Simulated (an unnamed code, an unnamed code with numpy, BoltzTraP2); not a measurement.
**AgRhO2: deformation potentials from strained cells**

Wanted: volume and shear deformation potentials of AgRhO2, with elastic constants from the same runs. The cell was relaxed beforehand at this level; its volume lies 9.2 % under that of the starting entry.

Main program and level: unnamed code; DFT LDA, scalar-relativistic, plane waves, PAW.

This is a report of a sequence of runs, with most program output left out.

### Step 1. Set-up

The structure is trigonal, space group R-3m (No. 166). Conventional cell: a = 3.024 Å, b = 3.024 Å, c = 18.340 Å, α = 90.00°, β = 90.00°, γ = 120.00°. Ag has 2 O at 2.06 Å nearest. Nearest to Rh lie 6 O at 2.01 Å. Nearest to O lie 3 Rh at 2.01 Å and 1 Ag at 2.06 Å. Farther neighbours and most contacts between anions are not listed.

### Step 2. Tight relaxation

The runs that follow take small differences, which need a base closer to rest than an ordinary relaxation gives.

Input file input.yaml:

```yaml
crystal:
  lattice:
    - [1.5122043685, 0.8730715992, 6.1134257695]
    - [-1.5122043685, 0.8730715992, 6.1134257695]
    - [0.0, -1.7461431985, 6.1134257695]
  atoms:
    - { symbol: Ag, position: [1.0, 0.0, 0.0] }
    - { symbol: Rh, position: [0.5, 0.5, 0.5] }
    - { symbol: O, position: [0.8875018222, 0.8875018222, 0.8875018222] }
    - { symbol: O, position: [0.1124981778, 0.1124981778, 0.1124981778] }
kpoints:
  mp_grid: { grid: [15, 15, 15] }
hamiltonian:
  xc: lda
scf:
  occupations: { method: fixed }
output:
  forces: true
  stress: true
  eigenvalues: true
relax:
  adjacent_minimum: "off"
  f_tol: 0.001
  max_steps: 60
  cell: { stress_tol: 0.01 }
```

Launch:

```sh
$ dft run input.yaml --threads 2 --pin off --max-ram 5120MiB --backend cpu --events-out ev --progress --plain --runs-dir out
```

Wall time 51 s (2 threads of Intel Xeon Platinum 8375C at 2.90GHz (Ice Lake), shared host); peak memory 0.69 GiB.

Little changed from the start: no atom moved by 0.005 Å and no cell edge by 0.1 %.

Numbers from this step:

| Quantity | Value |
| --- | --- |
| free energy | -14844.5803 eV |
| pressure | -0.002123 GPa |
| energy per atom | -3711.1451 eV |
| volume per atom | 12.11 Å³ |
| VBM k | 0.06667, 0.4, -0.3333 |
| CBM k | 0.06667, 0.4, 0.4 |
| gap on the ground-state mesh | 0.4746 eV |
| direct gap on the ground-state mesh | 0.7843 eV |

### Step 3. Curvature at the band edges

Central differences along 13 directions give the curvature at each extremum. Two step lengths are used, which the caption names.

Input file input.yaml:

```yaml
crystal:
  lattice:
    - [1.5121814124, 0.8730583455, 6.1139531928]
    - [-1.5121814124, 0.8730583455, 6.1139531928]
    - [0.0, -1.746116691, 6.1139531928]
  atoms:
    - { symbol: Ag, position: [1.0, 0.0, 0.0] }
    - { symbol: Rh, position: [0.5, 0.5, 0.5] }
    - { symbol: O, position: [0.8874978778, 0.8874978778, 0.8874978778] }
    - { symbol: O, position: [0.1125021222, 0.1125021222, 0.1125021222] }
kpoints:
  mp_grid: { grid: [15, 15, 15] }
hamiltonian:
  xc: lda
scf:
  occupations: { method: gaussian, width: 0.01 }
  n_extra_bands: 10
output:
  eigenvalues: true
  eigenstates:
    kpoints:
      - [0.090440809, 0.411395691, 0.411395691]
      - [0.092366178, 0.409470322, 0.411395691]
      - [0.091552421, 0.412507304, 0.409172466]
      - [0.098225336, 0.419180218, 0.419180218]
      - [0.092588279, 0.410820278, 0.409823634]
      - [0.091016222, 0.409248221, 0.412967749]
      - [0.097306742, 0.415538741, 0.416900183]
      - [0.086297758, 0.404529758, 0.405891199]
      [... 151 more points cut here ...]
checkpoint:
  read: start.run
  write: ck
  compress: false
  write_wavefunctions: false
  write_every: 100000
```

The job ended after 9.3 s (2 threads; peak memory 0.7 GiB; 18 s of CPU time).

Numbers from this step:

* gap: 0.4502 eV
* least direct gap at the extrema: 0.7519 eV

Principal masses from central differences at 0.008 and 0.03 1/Å; none where several bands meet, where no mass tensor could be fitted or where the gap at the point is too small for a parabola; further search points (duplicates, points on the flank of a listed extremum, points without a mass tensor) are left out. Band extrema:

| band | point | k1 | k2 | k3 | valleys in the zone | degeneracy | E - E_VBM (eV) | direct gap there (eV) | m1 (m_e) | m2 (m_e) | m3 (m_e) | DOS mass of one valley (m_e) | conductivity mass (m_e) | non-parabolicity (1/eV) |
| --- | --- | --- | --- | --- | --- | --- | --- | --- | --- | --- | --- | --- | --- | --- |
| conduction | (0.09,0.41,0.41) | 0.0904 | 0.4114 | 0.4114 | 6 | 1 | 0.4502 | 0.7519 | 0.284 | 0.479 | 0.736 | 0.465 | 0.431 | - |
| valence | (0,0.36,0.64) | 0.0046 | 0.3646 | -0.3577 | 6 | 1 | 0 | 2.218 | 1.27 | 1.43 | 8.09 | 2.45 | 1.86 | - |

The refined gap is 0.450 eV, 24 meV under the value on the ground-state mesh, which misses an extremum.

### Step 4. Strained cell: uniform, +0.5 %

Uniform scaling of the cell gives the volume potentials and the stiffness against it.

The cell differs from the one that the last finished run ended in (a 6.358 → 6.390 Å, b 6.358 → 6.390 Å, c 6.358 → 6.390 Å).

Input file input.yaml:

```yaml
crystal:
  lattice:
    - [1.5197423194, 0.8774236372, 6.1445229587]
    - [-1.5197423194, 0.8774236372, 6.1445229587]
    - [0.0, -1.7548472744, 6.1445229587]
  atoms:
    - { symbol: Ag, position: [1.0, 0.0, 0.0] }
    - { symbol: Rh, position: [0.5, 0.5, 0.5] }
    - { symbol: O, position: [0.8874978778, 0.8874978778, 0.8874978778] }
    - { symbol: O, position: [0.1125021222, 0.1125021222, 0.1125021222] }
kpoints:
  mp_grid: { grid: [12, 12, 12] }
hamiltonian:
  xc: lda
scf:
  occupations: { method: gaussian, width: 0.01 }
  n_extra_bands: 7
output:
  forces: true
  stress: true
  eigenvalues: true
  eigenstates:
    kpoints:
      - [-0.090440809, -0.411395691, -0.411395691]
      - [-0.411395691, -0.090440809, -0.411395691]
      - [-0.411395691, -0.411395691, -0.090440809]
      - [-0.004551396, -0.364644306, 0.35773574]
      - [-0.004551396, 0.35773574, -0.364644306]
      - [-0.364644306, -0.004551396, 0.35773574]
      - [0.35773574, -0.004551396, -0.364644306]
      - [-0.364644306, 0.35773574, -0.004551396]
      - [0.35773574, -0.364644306, -0.004551396]
  write_potential: true
  volumetric_format: npy
relax:
  adjacent_minimum: "off"
  f_tol: 0.002
  max_steps: 30
```

Run time: 23 s. Hardware: 2 threads; peak memory 0.56 GiB; 45 s of CPU time.

Relaxation path:

| step | energy less that of the first step (eV) | largest force component (eV/Å) |
| --- | --- | --- |
| 1 | 0.0000 | 0.1104 |
| 2 | -0.0005 | 0.0490 |
| 3 | -0.0006 | 0.0002 |
| 4 | -0.0006 | 0.0003 |

Forces are held to the 12 operations that the run works with; a distortion that breaks them can't arise in this run.

Final coordinates:

```xyz
4
Lattice="1.5197 0.8774 6.1445 -1.5197 0.8774 6.1445 0.0000 -1.7548 6.1445" Properties=species:S:1:pos:R:3 pbc="T T T"
Ag    1.5197    0.8774    6.1445
Rh    0.0000    0.0000    9.2168
O     0.0000    0.0000   16.3541
O     0.0000    0.0000    2.0794
```

From the run's Fermi level; bands 1 to 24 are filled. Levels at the listed points:

| k1 | k2 | k3 | band 22 (eV) | band 23 (eV) | band 24 (eV) | band 25 (eV) | band 26 (eV) | band 27 (eV) |
| --- | --- | --- | --- | --- | --- | --- | --- | --- |
| -0.0904 | -0.4114 | -0.4114 | -1.493 | -0.8964 | -0.4961 | 0.2235 | 2.559 | 3.194 |
| -0.4114 | -0.0904 | -0.4114 | -1.493 | -0.8964 | -0.4961 | 0.2235 | 2.559 | 3.194 |
| -0.4114 | -0.4114 | -0.0904 | -1.493 | -0.8964 | -0.4961 | 0.2235 | 2.559 | 3.194 |
| -0.0046 | -0.3646 | 0.3577 | -1.615 | -0.6742 | -0.2035 | 1.975 | 2.003 | 4.319 |
| -0.0046 | 0.3577 | -0.3646 | -1.615 | -0.6742 | -0.2035 | 1.975 | 2.003 | 4.319 |
| -0.3646 | -0.0046 | 0.3577 | -1.615 | -0.6742 | -0.2035 | 1.975 | 2.003 | 4.319 |
| 0.3577 | -0.0046 | -0.3646 | -1.615 | -0.6742 | -0.2035 | 1.975 | 2.003 | 4.319 |
| -0.3646 | 0.3577 | -0.0046 | -1.615 | -0.6742 | -0.2035 | 1.975 | 2.003 | 4.319 |
| 0.3577 | -0.3646 | -0.0046 | -1.615 | -0.6742 | -0.2035 | 1.975 | 2.003 | 4.319 |

The pressure is -2.75 GPa.

### Step 5. Strained cell: uniform, -0.5 %

The opposite sign, so that central differences cancel the even orders.

The cell differs from the one that the last finished run ended in (a 6.390 → 6.327 Å, b 6.390 → 6.327 Å, c 6.390 → 6.327 Å).

input.yaml, as its differences from that of step 4:

```diff
@@ -2,5 +2,5 @@
   lattice:
-    - [1.5197423194, 0.8774236372, 6.1445229587]
-    - [-1.5197423194, 0.8774236372, 6.1445229587]
-    - [0.0, -1.7548472744, 6.1445229587]
+    - [1.5046205053, 0.8686930537, 6.0833834268]
+    - [-1.5046205053, 0.8686930537, 6.0833834268]
+    - [0.0, -1.7373861075, 6.0833834268]
   atoms:
```

The job ended after 20 s (2 threads; peak memory 0.57 GiB).

Relaxation path:

| step | energy less that of the first step (eV) | largest force component (eV/Å) |
| --- | --- | --- |
| 1 | 0.0000 | 0.1161 |
| 2 | -0.0005 | 0.0506 |
| 3 | -0.0006 | 0.0003 |
| 4 | -0.0006 | 0.0002 |

Forces are held to the 12 operations that the run works with; a distortion that breaks them can't arise in this run.

The relaxed structure:

```xyz
4
Lattice="1.5046 0.8687 6.0834 -1.5046 0.8687 6.0834 0.0000 -1.7374 6.0834" Properties=species:S:1:pos:R:3 pbc="T T T"
Ag    1.5046    0.8687    6.0834
Rh    0.0000    0.0000    9.1251
O     0.0000    0.0000   16.2023
O     0.0000    0.0000    2.0479
```

From the run's Fermi level; bands 1 to 24 are filled. Levels at the listed points:

| k1 | k2 | k3 | band 22 (eV) | band 23 (eV) | band 24 (eV) | band 25 (eV) | band 26 (eV) | band 27 (eV) |
| --- | --- | --- | --- | --- | --- | --- | --- | --- |
| -0.0904 | -0.4114 | -0.4114 | -1.612 | -0.961 | -0.5365 | 0.2495 | 2.582 | 3.308 |
| -0.4114 | -0.0904 | -0.4114 | -1.612 | -0.961 | -0.5365 | 0.2495 | 2.582 | 3.308 |
| -0.4114 | -0.4114 | -0.0904 | -1.612 | -0.961 | -0.5365 | 0.2495 | 2.582 | 3.308 |
| -0.0046 | -0.3646 | 0.3577 | -1.695 | -0.731 | -0.2246 | 2.033 | 2.036 | 4.351 |
| -0.0046 | 0.3577 | -0.3646 | -1.695 | -0.731 | -0.2246 | 2.033 | 2.036 | 4.351 |
| -0.3646 | -0.0046 | 0.3577 | -1.695 | -0.731 | -0.2246 | 2.033 | 2.036 | 4.351 |
| 0.3577 | -0.0046 | -0.3646 | -1.695 | -0.731 | -0.2246 | 2.033 | 2.036 | 4.351 |
| -0.3646 | 0.3577 | -0.0046 | -1.695 | -0.731 | -0.2246 | 2.033 | 2.036 | 4.351 |
| 0.3577 | -0.3646 | -0.0046 | -1.695 | -0.731 | -0.2246 | 2.033 | 2.036 | 4.351 |

The pressure is 2.98 GPa.

### Step 6. Strained cell: along x, +0.5 %

A stretch along x gives the potentials and stresses for that axis.

input.yaml, as its differences from that of step 5:

```diff
@@ -2,5 +2,5 @@
   lattice:
-    - [1.5046205053, 0.8686930537, 6.0833834268]
-    - [-1.5046205053, 0.8686930537, 6.0833834268]
-    - [0.0, -1.7373861075, 6.0833834268]
+    - [1.5197423194, 0.8730583455, 6.1139531928]
+    - [-1.5197423194, 0.8730583455, 6.1139531928]
+    - [0.0, -1.746116691, 6.1139531928]
   atoms:
```

Wall time 44 s (2 threads); peak memory 0.82 GiB.

No atom moved by 0.005 Å in the relaxation.

From the run's Fermi level; bands 1 to 24 are filled. Levels at the listed points:

| k1 | k2 | k3 | band 22 (eV) | band 23 (eV) | band 24 (eV) | band 25 (eV) | band 26 (eV) | band 27 (eV) |
| --- | --- | --- | --- | --- | --- | --- | --- | --- |
| -0.0904 | -0.4114 | -0.4114 | -1.531 | -0.9254 | -0.522 | 0.2331 | 2.561 | 3.227 |
| -0.4114 | -0.0904 | -0.4114 | -1.531 | -0.9254 | -0.522 | 0.2331 | 2.561 | 3.227 |
| -0.4114 | -0.4114 | -0.0904 | -1.51 | -0.929 | -0.5129 | 0.2391 | 2.573 | 3.245 |
| -0.0046 | -0.3646 | 0.3577 | -1.651 | -0.7045 | -0.2132 | 1.972 | 2.014 | 4.316 |
| -0.0046 | 0.3577 | -0.3646 | -1.651 | -0.7054 | -0.2129 | 1.973 | 2.013 | 4.315 |
| -0.3646 | -0.0046 | 0.3577 | -1.651 | -0.7045 | -0.2132 | 1.972 | 2.014 | 4.316 |
| 0.3577 | -0.0046 | -0.3646 | -1.651 | -0.7054 | -0.2129 | 1.973 | 2.013 | 4.315 |
| -0.3646 | 0.3577 | -0.0046 | -1.647 | -0.6922 | -0.2117 | 1.997 | 2.004 | 4.332 |
| 0.3577 | -0.3646 | -0.0046 | -1.647 | -0.6922 | -0.2117 | 1.997 | 2.004 | 4.332 |

### Step 7. Strained cell: along x, -0.5 %

The same strain reversed: the difference of the two runs gives the linear term.

input.yaml, as its differences from that of step 6:

```diff
@@ -2,4 +2,4 @@
   lattice:
-    - [1.5197423194, 0.8730583455, 6.1139531928]
-    - [-1.5197423194, 0.8730583455, 6.1139531928]
+    - [1.5046205053, 0.8730583455, 6.1139531928]
+    - [-1.5046205053, 0.8730583455, 6.1139531928]
     - [0.0, -1.746116691, 6.1139531928]
```

Elapsed: 43 s, on 2 threads; peak memory 0.82 GiB; 85 s of CPU time.

Hardly anything moved in the relaxation; the energy changed by under 0.2 meV an atom.

From the run's Fermi level; bands 1 to 24 are filled. Levels at the listed points:

| k1 | k2 | k3 | band 22 (eV) | band 23 (eV) | band 24 (eV) | band 25 (eV) | band 26 (eV) | band 27 (eV) |
| --- | --- | --- | --- | --- | --- | --- | --- | --- |
| -0.0904 | -0.4114 | -0.4114 | -1.572 | -0.9303 | -0.5076 | 0.2403 | 2.58 | 3.276 |
| -0.4114 | -0.0904 | -0.4114 | -1.572 | -0.9303 | -0.5076 | 0.2403 | 2.58 | 3.276 |
| -0.4114 | -0.4114 | -0.0904 | -1.594 | -0.9253 | -0.5175 | 0.2346 | 2.567 | 3.257 |
| -0.0046 | -0.3646 | 0.3577 | -1.657 | -0.6983 | -0.2135 | 2.02 | 2.042 | 4.356 |
| -0.0046 | 0.3577 | -0.3646 | -1.657 | -0.6974 | -0.2137 | 2.017 | 2.045 | 4.357 |
| -0.3646 | -0.0046 | 0.3577 | -1.657 | -0.6983 | -0.2135 | 2.02 | 2.042 | 4.356 |
| 0.3577 | -0.0046 | -0.3646 | -1.657 | -0.6974 | -0.2137 | 2.017 | 2.045 | 4.357 |
| -0.3646 | 0.3577 | -0.0046 | -1.661 | -0.7109 | -0.2155 | 2.013 | 2.035 | 4.34 |
| 0.3577 | -0.3646 | -0.0046 | -1.661 | -0.7109 | -0.2155 | 2.013 | 2.035 | 4.34 |

### Step 8. Strained cell: along z, +0.5 %

A stretch along z gives the potentials and stresses for that axis.

input.yaml, as its differences from that of step 7:

```diff
@@ -2,5 +2,5 @@
   lattice:
-    - [1.5046205053, 0.8730583455, 6.1139531928]
-    - [-1.5046205053, 0.8730583455, 6.1139531928]
-    - [0.0, -1.746116691, 6.1139531928]
+    - [1.5121814124, 0.8730583455, 6.1445229587]
+    - [-1.5121814124, 0.8730583455, 6.1445229587]
+    - [0.0, -1.746116691, 6.1445229587]
   atoms:
```

Elapsed: 11 s, on 2 threads; peak memory 0.57 GiB; 22 s of CPU time.

From the run's Fermi level; bands 1 to 24 are filled. Levels at the listed points:

| k1 | k2 | k3 | band 22 (eV) | band 23 (eV) | band 24 (eV) | band 25 (eV) | band 26 (eV) | band 27 (eV) |
| --- | --- | --- | --- | --- | --- | --- | --- | --- |
| -0.0904 | -0.4114 | -0.4114 | -1.548 | -0.8978 | -0.4877 | 0.2267 | 2.57 | 3.231 |
| -0.4114 | -0.0904 | -0.4114 | -1.548 | -0.8978 | -0.4877 | 0.2267 | 2.57 | 3.231 |
| -0.4114 | -0.4114 | -0.0904 | -1.548 | -0.8978 | -0.4877 | 0.2267 | 2.57 | 3.231 |
| -0.0046 | -0.3646 | 0.3577 | -1.623 | -0.6751 | -0.2048 | 2.017 | 2.028 | 4.349 |
| -0.0046 | 0.3577 | -0.3646 | -1.623 | -0.6751 | -0.2048 | 2.017 | 2.028 | 4.349 |
| -0.3646 | -0.0046 | 0.3577 | -1.623 | -0.6751 | -0.2048 | 2.017 | 2.028 | 4.349 |
| 0.3577 | -0.0046 | -0.3646 | -1.623 | -0.6751 | -0.2048 | 2.017 | 2.028 | 4.349 |
| -0.3646 | 0.3577 | -0.0046 | -1.623 | -0.6751 | -0.2048 | 2.017 | 2.028 | 4.349 |
| 0.3577 | -0.3646 | -0.0046 | -1.623 | -0.6751 | -0.2048 | 2.017 | 2.028 | 4.349 |

### Step 9. Strained cell: along z, -0.5 %

input.yaml, as its differences from that of step 8:

```diff
@@ -2,5 +2,5 @@
   lattice:
-    - [1.5121814124, 0.8730583455, 6.1445229587]
-    - [-1.5121814124, 0.8730583455, 6.1445229587]
-    - [0.0, -1.746116691, 6.1445229587]
+    - [1.5121814124, 0.8730583455, 6.0833834268]
+    - [-1.5121814124, 0.8730583455, 6.0833834268]
+    - [0.0, -1.746116691, 6.0833834268]
   atoms:
```

Run time: 15 s. Hardware: 2 threads; peak memory 0.56 GiB.

From the run's Fermi level; bands 1 to 24 are filled. Levels at the listed points:

| k1 | k2 | k3 | band 22 (eV) | band 23 (eV) | band 24 (eV) | band 25 (eV) | band 26 (eV) | band 27 (eV) |
| --- | --- | --- | --- | --- | --- | --- | --- | --- |
| -0.0904 | -0.4114 | -0.4114 | -1.555 | -0.9572 | -0.5431 | 0.2472 | 2.572 | 3.272 |
| -0.4114 | -0.0904 | -0.4114 | -1.555 | -0.9572 | -0.5431 | 0.2472 | 2.572 | 3.272 |
| -0.4114 | -0.4114 | -0.0904 | -1.555 | -0.9572 | -0.5431 | 0.2472 | 2.572 | 3.272 |
| -0.0046 | -0.3646 | 0.3577 | -1.685 | -0.7279 | -0.2215 | 1.993 | 2.012 | 4.322 |
| -0.0046 | 0.3577 | -0.3646 | -1.685 | -0.7279 | -0.2215 | 1.993 | 2.012 | 4.322 |
| -0.3646 | -0.0046 | 0.3577 | -1.685 | -0.7279 | -0.2215 | 1.993 | 2.012 | 4.322 |
| 0.3577 | -0.0046 | -0.3646 | -1.685 | -0.7279 | -0.2215 | 1.993 | 2.012 | 4.322 |
| -0.3646 | 0.3577 | -0.0046 | -1.685 | -0.7279 | -0.2215 | 1.993 | 2.012 | 4.322 |
| 0.3577 | -0.3646 | -0.0046 | -1.685 | -0.7279 | -0.2215 | 1.993 | 2.012 | 4.322 |

### Step 10. Deformation potentials

Levels of different cells share no zero. Differences between bands need none; single edges are taken against a deep semicore band.

This step: DFT LDA, scalar-relativistic, plane waves, PAW (unnamed code with numpy post-processing).

This step gave:

| Property | Result |
| --- | --- |
| modulus for uniform scaling (Voigt) | 191 GPa |
| conduction volume potential | -5.168 eV, from the deepest semicore band |
| valence volume potential | -3.597 eV, from the deepest semicore band |
| longitudinal constants | 250.8, 250.8, 368 GPa, along x, y and z of the run's Cartesian frame, ions relaxed |
| effective acoustic potentials | 6.3, 3.83 eV, electrons and holes, as the scattering model takes them: the volume part, with a shear part where a uniaxial potential or b and d were obtained; below cubic symmetry the r.m.s. over the strain directions that were run, each counted once |
| bulk modulus | 180.9 GPa |
| volume deformation potential of the gap | -1.571 eV, dE_gap/dlnV |
| pressure coefficient of the gap | 5.1 meV/GPa |

Central differences at +-0.005; hydro per unit volume strain; mean over a degenerate set; potential at the nuclei: smooth potential under a Gaussian of 0.2 Å, mean over atoms; neither reference gives absolute potentials. Deformation, by row:

| strain | band | point | kx (Å⁻¹) | ky (Å⁻¹) | kz (Å⁻¹) | dE/d(strain), from the electrostatic potential at the nuclei (eV) | the same from the deepest semicore band (eV) | lowest branch less the mean (eV) | highest branch less the mean (eV) |
| --- | --- | --- | --- | --- | --- | --- | --- | --- | --- |
| hydro | conduction | (0.09,0.41,0.41) | 0.667 | 0.385 | -0.313 | - | -5.168 | - | - |
| hydro | valence | (0,0.36,0.64) | 0.748 | 1.098 | -0.346 | - | -3.597 | - | - |
| xx | conduction | (0.09,0.41,0.41) | 0.667 | 0.385 | -0.313 | - | -4.099 | - | - |
| xx | conduction | (0.09,0.41,0.41) | 0 | -0.77 | -0.313 | - | -2.933 | - | - |
| xx | valence | (0,0.36,0.64) | 0.748 | 1.098 | -0.346 | - | -3.351 | - | - |
| xx | valence | (0,0.36,0.64) | 1.325 | 0.099 | -0.346 | - | -3.304 | - | - |
| xx | valence | (0,0.36,0.64) | 0.577 | -1.197 | -0.346 | - | -3.001 | - | - |
| zz | conduction | (0.09,0.41,0.41) | 0.667 | 0.385 | -0.313 | - | -8.085 | - | - |
| zz | valence | (0,0.36,0.64) | 0.748 | 1.098 | -0.346 | - | -4.36 | - | - |

One per cent more volume, by uniform scaling, moves the gap of 0.45 eV by -16 meV.

### Step 11. What came out

| Property | Result |
| --- | --- |
| modulus for uniform scaling (Voigt) | 191 GPa |
| conduction volume potential | -5.168 eV, from the deepest semicore band |
| valence volume potential | -3.597 eV, from the deepest semicore band |
| longitudinal constants | 250.8, 250.8, 368 GPa, along x, y and z of the run's Cartesian frame, ions relaxed |
| effective acoustic potentials | 6.3, 3.83 eV, electrons and holes, as the scattering model takes them: the volume part, with a shear part where a uniaxial potential or b and d were obtained; below cubic symmetry the r.m.s. over the strain directions that were run, each counted once |
| bulk modulus | 180.9 GPa |
| volume deformation potential of the gap | -1.571 eV, dE_gap/dlnV |
| pressure coefficient of the gap | 5.1 meV/GPa |

The gap changes by -1.57 eV per unit of uniform volume strain, and by 5 meV per GPa of hydrostatic pressure. Uniform shrinking of the cell opens the gap. Pressure strains the axes unevenly, so the pressure coefficient follows from the strain along each axis and is not the volume potential over the bulk modulus. Differences between bands need no reference. Shifts of a single edge depend on the reference, and the one used here is not absolute. Spin–orbit coupling is left out, which can shift and split bands of the heavier elements. Heavy hole masses rest on level differences of a few meV, which the changing plane-wave count disturbs at this cutoff; they can be off by a quarter. Below cubic symmetry pressure strains the axes unequally, so the pressure coefficient is built from the potentials along the axes and differs from −a/B.

[Launcher and loader lines and one remark on files are left out of these logs.]

[Logs are printed without paths, hosts, clocks, repeated set-up lines and the standing remarks that a program may print on its own settings, such as how far it seeks lower states.]

[Hosts, paths, dates, database ids (printed as entryN), source tags and the programs' standing remarks are cut or masked in the printed files.]
